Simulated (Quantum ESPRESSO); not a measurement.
# Band extrema and thermoelectric coefficients of MgO (Periclase), part 2 of 4

How do electrons and holes move in MgO (Periclase)? Find the band edges, their curvature and the transport coefficients against doping.

Quantum ESPRESSO 7.5; DFT PBEsol, scalar-relativistic, plane waves, PseudoDojo norm-conserving pseudopotentials.

So far, gap on the ground-state mesh (eV): step 2 (a first look on a coarse mesh) 4.63.

The database entry behind the starting cell differs from later determinations by our own check (about 0.1 % long), so it need not match the best structure at ambient conditions.

## 3. Ground state

The self-consistent density of the unstrained cell, on which its band runs build.

The input, scf.in:

```
&CONTROL
  calculation = 'scf'
  prefix      = 'x'
  outdir      = './tmp'
  pseudo_dir  = './pseudo'
  tprnfor     = .true.
  tstress     = .true.
/
&SYSTEM
  ibrav       = 0
  nat         = 2
  ntyp        = 2
  ecutwfc     = 84.0
  occupations = 'fixed'
  nbnd        = 10
/
&ELECTRONS
  conv_thr         = 1.0d-12
  mixing_beta      = 0.7
  electron_maxstep = 100
/
ATOMIC_SPECIES
 Mg     24.3050  Mg.upf
 O      15.9990  O.upf
CELL_PARAMETERS angstrom
     0.000000000    2.108500000    2.108500000
     2.108500000    0.000000000    2.108500000
     2.108500000    2.108500000    0.000000000
ATOMIC_POSITIONS crystal
 Mg     0.000000000   0.000000000   0.000000000
 O      0.500000000   0.500000000   0.500000000
K_POINTS automatic
 10 10 10 0 0 0
```

Run with:

```
$ OMP_NUM_THREADS=1 mpirun -n 8 pw.x -nk 8 -in scf.in > scf.out
```

The log of the run:

```text
[banner, memory and clock lines left out]
Program PWSCF v.7.5

     Message from routine setup:
     using ibrav=0 with symmetry is DISCOURAGED, use correct ibrav instead

     G-vector sticks info

     bravais-lattice index     =            0
     lattice parameter (alat)  =       5.6349  a.u.
     unit-cell volume          =     126.5166 (a.u.)^3
     number of atoms/cell      =            2
     number of atomic types    =            2
     number of electrons       =        16.00
     number of Kohn-Sham states=           10
     kinetic-energy cutoff     =      84.0000  Ry
     charge density cutoff     =     336.0000  Ry
     scf convergence threshold =      1.0E-12
     mixing beta               =       0.7000
     number of iterations used =            8  plain     mixing
     Exchange-correlation= PBESOL
                           (   1   4  10   8   0   0   0)

     celldm(1)=   5.634916  celldm(2)=   0.000000  celldm(3)=   0.000000
     celldm(4)=   0.000000  celldm(5)=   0.000000  celldm(6)=   0.000000

     crystal axes: (cart. coord. in units of alat)
               a(1) = (   0.000000   0.707107   0.707107 )
               a(2) = (   0.707107   0.000000   0.707107 )
               a(3) = (   0.707107   0.707107   0.000000 )

     reciprocal axes: (cart. coord. in units 2 pi/alat)
               b(1) = ( -0.707107  0.707107  0.707107 )
               b(2) = (  0.707107 -0.707107  0.707107 )
               b(3) = (  0.707107  0.707107 -0.707107 )

     PseudoPot. # 1 for Mg read from file:
     ./pseudo/Mg.upf
     Pseudo is Norm-conserving, Zval = 10.0
     Using radial grid of 1510 points,  4 beta functions with:
                l(1) =   0
                l(2) =   0
                l(3) =   1
                l(4) =   1

     PseudoPot. # 2 for O  read from file:
     ./pseudo/O.upf
     Pseudo is Norm-conserving + core correction, Zval =  6.0
     Using radial grid of  936 points,  5 beta functions with:
                l(1) =   0
                l(2) =   0
                l(3) =   1
                l(4) =   1
                l(5) =   2

     atomic species   valence    mass     pseudopotential
     Mg               10.00    24.30500     Mg( 1.00)
     O                 6.00    15.99900     O ( 1.00)

     48 Sym. Ops., with inversion, found

   Cartesian axes

     site n.     atom                  positions (alat units)
         1        Mg     tau(   1) = (   0.0000000   0.0000000   0.0000000  )
         2        O      tau(   2) = (   0.7071068   0.7071068   0.7071068  )

     number of k points=    47
                       cart. coord. in units 2pi/alat
        k(    1) = (   0.0000000   0.0000000   0.0000000), wk =   0.0020000
        k(    2) = (   0.0707107   0.0707107  -0.0707107), wk =   0.0160000
        k(    3) = (   0.1414214   0.1414214  -0.1414214), wk =   0.0160000
        k(    4) = (   0.2121320   0.2121320  -0.2121320), wk =   0.0160000
        k(    5) = (   0.2828427   0.2828427  -0.2828427), wk =   0.0160000
        k(    6) = (  -0.3535534  -0.3535534   0.3535534), wk =   0.0080000
        k(    7) = (   0.1414214  -0.0000000   0.0000000), wk =   0.0120000
        k(    8) = (   0.2121320   0.0707107  -0.0707107), wk =   0.0480000
        k(    9) = (   0.2828427   0.1414214  -0.1414214), wk =   0.0480000
        k(   10) = (   0.3535534   0.2121320  -0.2121320), wk =   0.0480000
        k(   11) = (  -0.2828427  -0.4242641   0.4242641), wk =   0.0480000
        k(   12) = (  -0.2121320  -0.3535534   0.3535534), wk =   0.0480000
        k(   13) = (  -0.1414214  -0.2828427   0.2828427), wk =   0.0480000
        k(   14) = (  -0.0707107  -0.2121320   0.2121320), wk =   0.0480000
        k(   15) = (   0.0000000  -0.1414214   0.1414214), wk =   0.0240000
        k(   16) = (   0.2828427  -0.0000000   0.0000000), wk =   0.0120000
[...]
k(   40) = (   0.0000000  -0.2828427   0.4242641), wk =   0.0480000
        k(   41) = (  -0.1414214  -0.5656854   0.7071068), wk =   0.0480000
        k(   42) = (  -0.0707107  -0.4949747   0.6363961), wk =   0.0960000
        k(   43) = (   0.0000000  -0.4242641   0.5656854), wk =   0.0480000
        k(   44) = (  -0.7071068   0.1414214   0.0000000), wk =   0.0240000
        k(   45) = (  -0.1414214  -0.4242641   0.7071068), wk =   0.0480000
        k(   46) = (  -0.0707107  -0.3535534   0.6363961), wk =   0.0480000
        k(   47) = (  -0.7071068   0.2828427   0.0000000), wk =   0.0240000

     Dense  grid:    13323 G-vectors     FFT dimensions: (  36,  36,  36)

     Initial potential from superposition of free atoms

     starting charge      15.9992, renormalised to      16.0000
     Starting wfcs are    9 randomized atomic wfcs +    1 random wfcs

     per-process dynamical memory:    14.0 Mb

     Self-consistent Calculation

     iteration #  1     ecut=    84.00 Ry     beta= 0.70
     Davidson diagonalization with overlap
     ethr =  1.00E-02,  avg # of iterations =  3.8

     total energy              =    -151.66853787 Ry
     estimated scf accuracy    <       0.35842799 Ry

     iteration #  2     ecut=    84.00 Ry     beta= 0.70
     Davidson diagonalization with overlap
     ethr =  2.24E-03,  avg # of iterations =  2.3

     total energy              =    -151.76550710 Ry
     estimated scf accuracy    <       0.31393413 Ry

     iteration #  3     ecut=    84.00 Ry     beta= 0.70
     Davidson diagonalization with overlap
     ethr =  1.96E-03,  avg # of iterations =  2.1

     total energy              =    -151.82393095 Ry
     estimated scf accuracy    <       0.00131212 Ry

     iteration #  4     ecut=    84.00 Ry     beta= 0.70
     Davidson diagonalization with overlap
     ethr =  8.20E-06,  avg # of iterations =  3.5

     total energy              =    -151.82413761 Ry
     estimated scf accuracy    <       0.00040448 Ry

     iteration #  5     ecut=    84.00 Ry     beta= 0.70
     Davidson diagonalization with overlap
     ethr =  2.53E-06,  avg # of iterations =  2.1

     total energy              =    -151.82418472 Ry
     estimated scf accuracy    <       0.00000877 Ry

     iteration #  6     ecut=    84.00 Ry     beta= 0.70
     Davidson diagonalization with overlap
     ethr =  5.48E-08,  avg # of iterations =  2.1

     total energy              =    -151.82418805 Ry
     estimated scf accuracy    <       0.00000144 Ry

     iteration #  7     ecut=    84.00 Ry     beta= 0.70
     Davidson diagonalization with overlap
     ethr =  8.97E-09,  avg # of iterations =  1.0

     total energy              =    -151.82418794 Ry
     estimated scf accuracy    <       0.00000040 Ry

[...]
iteration #  9     ecut=    84.00 Ry     beta= 0.70
     Davidson diagonalization with overlap
     ethr =  6.06E-12,  avg # of iterations =  2.2

     total energy              =    -151.82418801 Ry
     estimated scf accuracy    <          2.5E-11 Ry

     iteration # 10     ecut=    84.00 Ry     beta= 0.70
     Davidson diagonalization with overlap
     ethr =  1.57E-13,  avg # of iterations =  2.0

     total energy              =    -151.82418801 Ry
     estimated scf accuracy    <          1.8E-12 Ry

     iteration # 11     ecut=    84.00 Ry     beta= 0.70
     Davidson diagonalization with overlap
     ethr =  1.00E-13,  avg # of iterations =  1.0

     total energy              =    -151.82418801 Ry
     estimated scf accuracy    <          1.8E-12 Ry

     iteration # 12     ecut=    84.00 Ry     beta= 0.70
     Davidson diagonalization with overlap
     ethr =  1.00E-13,  avg # of iterations =  1.0

     End of self-consistent calculation

          k = 0.0000 0.0000 0.0000 (  1639 PWs)   bands (ev):

   -64.0520 -30.9944 -30.9944 -30.9944  -9.2247   7.8930   7.8930   7.8930
    12.5236  23.6587

          k = 0.0707 0.0707-0.0707 (  1648 PWs)   bands (ev):

   -64.0512 -31.0027 -30.9952 -30.9952  -9.1144   7.2365   7.8265   7.8265
    13.1531  22.3559

          k = 0.1414 0.1414-0.1414 (  1654 PWs)   bands (ev):

   -64.0490 -31.0246 -30.9974 -30.9974  -8.8113   5.9106   7.6579   7.6579
    14.3419  20.8106

          k = 0.2121 0.2121-0.2121 (  1637 PWs)   bands (ev):

   -64.0462 -31.0514 -31.0002 -31.0002  -8.4023   4.5844   7.4595   7.4595
    15.2613  20.1090

          k = 0.2828 0.2828-0.2828 (  1646 PWs)   bands (ev):

   -64.0440 -31.0730 -31.0024 -31.0024  -8.0360   3.6134   7.3062   7.3062
    15.6004  20.1925

          k =-0.3536-0.3536 0.3536 (  1676 PWs)   bands (ev):

   -64.0432 -31.0811 -31.0033 -31.0033  -7.8856   3.2535   7.2492   7.2492
    15.6434  20.3576

          k = 0.1414-0.0000 0.0000 (  1643 PWs)   bands (ev):

   -64.0509 -31.0022 -30.9971 -30.9971  -9.0790   7.1699   7.7401   7.7401
    13.3564  21.9906

          k = 0.2121 0.0707-0.0707 (  1647 PWs)   bands (ev):

   -64.0491 -31.0183 -31.0002 -30.9986  -8.8437   6.1949   7.5594   7.5848
    14.3543  20.7218

          k = 0.2828 0.1414-0.1414 (  1636 PWs)   bands (ev):

   -64.0466 -31.0426 -31.0033 -31.0013  -8.4737   4.9809   7.3448   7.3605
    15.4146  19.9075

          k = 0.3536 0.2121-0.2121 (  1639 PWs)   bands (ev):

   -64.0442 -31.0650 -31.0052 -31.0049  -8.0934   3.9639   7.0890   7.2168
    15.9780  19.9163

          k =-0.2828-0.4243 0.4243 (  1653 PWs)   bands (ev):

   -64.0429 -31.0771 -31.0080 -31.0052  -7.8673   3.4302   6.9113   7.1752
    16.1049  20.2297

          k =-0.2121-0.3536 0.3536 (  1648 PWs)   bands (ev):

   -64.0432 -31.0745 -31.0093 -31.0033  -7.9155   3.5455   6.8702   7.2490
    16.1008  20.1735

          k =-0.1414-0.2828 0.2828 (  1644 PWs)   bands (ev):

   -64.0450 -31.0582 -31.0082 -31.0002  -8.2108   4.2693   6.9837   7.4152
    15.8729  19.9105

          k =-0.0707-0.2121 0.2121 (  1645 PWs)   bands (ev):

   -64.0475 -31.0346 -31.0049 -30.9971  -8.6048   5.3738   7.2320   7.6177
    15.0884  20.2076

          k = 0.0000-0.1414 0.1414 (  1649 PWs)   bands (ev):

   -64.0499 -31.0134 -31.0000 -30.9952  -8.9410   6.5151   7.5602   7.7782
    13.9503  21.2595

          k = 0.2828-0.0000 0.0000 (  1632 PWs)   bands (ev):

   -64.0480 -31.0220 -31.0043 -31.0043  -8.6928   5.8615   7.3685   7.3685
    15.0048  19.8442

          k = 0.3536 0.0707-0.0707 (  1647 PWs)   bands (ev):

[...]
k = 0.4243 0.1414-0.1414 (  1644 PWs)   bands (ev):

[...]
k =-0.2121-0.4950 0.4950 (  1645 PWs)   bands (ev):

[...]
k =-0.1414-0.4243 0.4243 (  1631 PWs)   bands (ev):

[...]
k =-0.0707-0.3536 0.3536 (  1645 PWs)   bands (ev):

[...]
k = 0.0000-0.2828 0.2828 (  1652 PWs)   bands (ev):

[...]
k = 0.4243 0.0000-0.0000 (  1652 PWs)   bands (ev):

[...]
k = 0.4950 0.0707-0.0707 (  1649 PWs)   bands (ev):

[...]
k =-0.1414-0.5657 0.5657 (  1649 PWs)   bands (ev):

[...]
k =-0.0707-0.4950 0.4950 (  1652 PWs)   bands (ev):

[...]
k =-0.0000-0.4243 0.4243 (  1642 PWs)   bands (ev):

[...]
k = 0.5657-0.0000 0.0000 (  1652 PWs)   bands (ev):

[...]
k =-0.0707-0.6364 0.6364 (  1646 PWs)   bands (ev):

[...]
k = 0.0000-0.5657 0.5657 (  1650 PWs)   bands (ev):

[...]
k =-0.7071 0.0000 0.0000 (  1660 PWs)   bands (ev):

[...]
k = 0.2828 0.1414 0.0000 (  1648 PWs)   bands (ev):

[...]
k = 0.3536 0.2121-0.0707 (  1636 PWs)   bands (ev):

[...]
k =-0.2828-0.4243 0.5657 (  1643 PWs)   bands (ev):

[...]
k =-0.2121-0.3536 0.4950 (  1642 PWs)   bands (ev):

[...]
k = 0.4243 0.1414-0.0000 (  1651 PWs)   bands (ev):

[...]
k =-0.2121-0.4950 0.6364 (  1650 PWs)   bands (ev):

[...]
k =-0.1414-0.4243 0.5657 (  1643 PWs)   bands (ev):

[...]
k =-0.0707-0.3536 0.4950 (  1641 PWs)   bands (ev):

[...]
k = 0.0000-0.2828 0.4243 (  1646 PWs)   bands (ev):

   -64.0429 -31.0555 -31.0268 -31.0064  -7.9430   4.3745   5.9469   7.0912
    17.4676  19.2714

          k =-0.1414-0.5657 0.7071 (  1658 PWs)   bands (ev):

   -64.0413 -31.0603 -31.0247 -31.0198  -7.7704   4.1274   6.2994   6.5719
    17.7765  18.0764

          k =-0.0707-0.4950 0.6364 (  1647 PWs)   bands (ev):

   -64.0406 -31.0584 -31.0343 -31.0205  -7.6457   4.2518   5.6353   6.4974
    18.0424  19.0939

          k = 0.0000-0.4243 0.5657 (  1649 PWs)   bands (ev):

   -64.0407 -31.0488 -31.0474 -31.0167  -7.6342   4.7259   4.8577   6.6342
    18.3908  19.8932

          k =-0.7071 0.1414 0.0000 (  1644 PWs)   bands (ev):

   -64.0403 -31.0637 -31.0276 -31.0241  -7.6352   3.9976   6.1738   6.3927
    17.4986  18.3399

          k =-0.1414-0.4243 0.7071 (  1634 PWs)   bands (ev):

   -64.0410 -31.0556 -31.0354 -31.0180  -7.6891   4.3940   5.5130   6.5121
    18.8244  18.9111

          k =-0.0707-0.3536 0.6364 (  1642 PWs)   bands (ev):

   -64.0406 -31.0515 -31.0416 -31.0208  -7.6225   4.6378   5.1150   6.3662
    18.9462  19.5205

          k =-0.7071 0.2828 0.0000 (  1640 PWs)   bands (ev):

   -64.0403 -31.0525 -31.0387 -31.0252  -7.5991   4.5492   5.3583   6.1583
    18.7714  19.6228

     highest occupied, lowest unoccupied level (ev):     7.8930   12.5236

!    total energy              =    -151.82418801 Ry
     estimated scf accuracy    <          1.5E-13 Ry

     The total energy is the sum of the following terms:
     one-electron contribution =     -74.49486347 Ry
     hartree contribution      =      41.41035202 Ry
     xc contribution           =     -24.08394206 Ry
     ewald contribution        =     -94.65573450 Ry

     convergence has been achieved in  12 iterations

     Forces acting on atoms (cartesian axes, Ry/au):

     atom    1 type  1   force =     0.00000000    0.00000000   -0.00000000
     atom    2 type  2   force =     0.00000000    0.00000000   -0.00000000

     Total force =     0.000000     Total SCF correction =     0.000000

     Computing stress (Cartesian axis) and pressure

          total   stress  (Ry/bohr**3)                   (kbar)     P=       -3.91
  -0.00002661   0.00000000  -0.00000000           -3.91        0.00       -0.00
   0.00000000  -0.00002661   0.00000000            0.00       -3.91        0.00
  -0.00000000   0.00000000  -0.00002661           -0.00        0.00       -3.91

     XML data file, charge density, pseudopotentials, collected wavefunctions
```

Wall time 2.6 s (8 MPI ranks of Arm Neoverse V2, shared host); peak memory 0.08 GiB; 20 s of CPU time.

This step gave:

```
energy per atom              : -1032.8367 eV
pressure                     : -0.391 GPa
gap on the ground-state mesh : 4.631 eV
```

At this level the gap is 4.63 eV on the k-mesh of the self-consistent run, which can miss the band edges.

[end of part 2 of 4]

[Launcher and loader lines and one remark on files are left out of these logs.]

[Logs are printed without paths, hosts, clocks, repeated set-up lines and the standing remarks that a program may print on its own settings, such as how far it seeks lower states.]

[Hosts, paths, dates, database ids (printed as entryN), source tags and the programs' standing remarks are cut or masked in the printed files.]
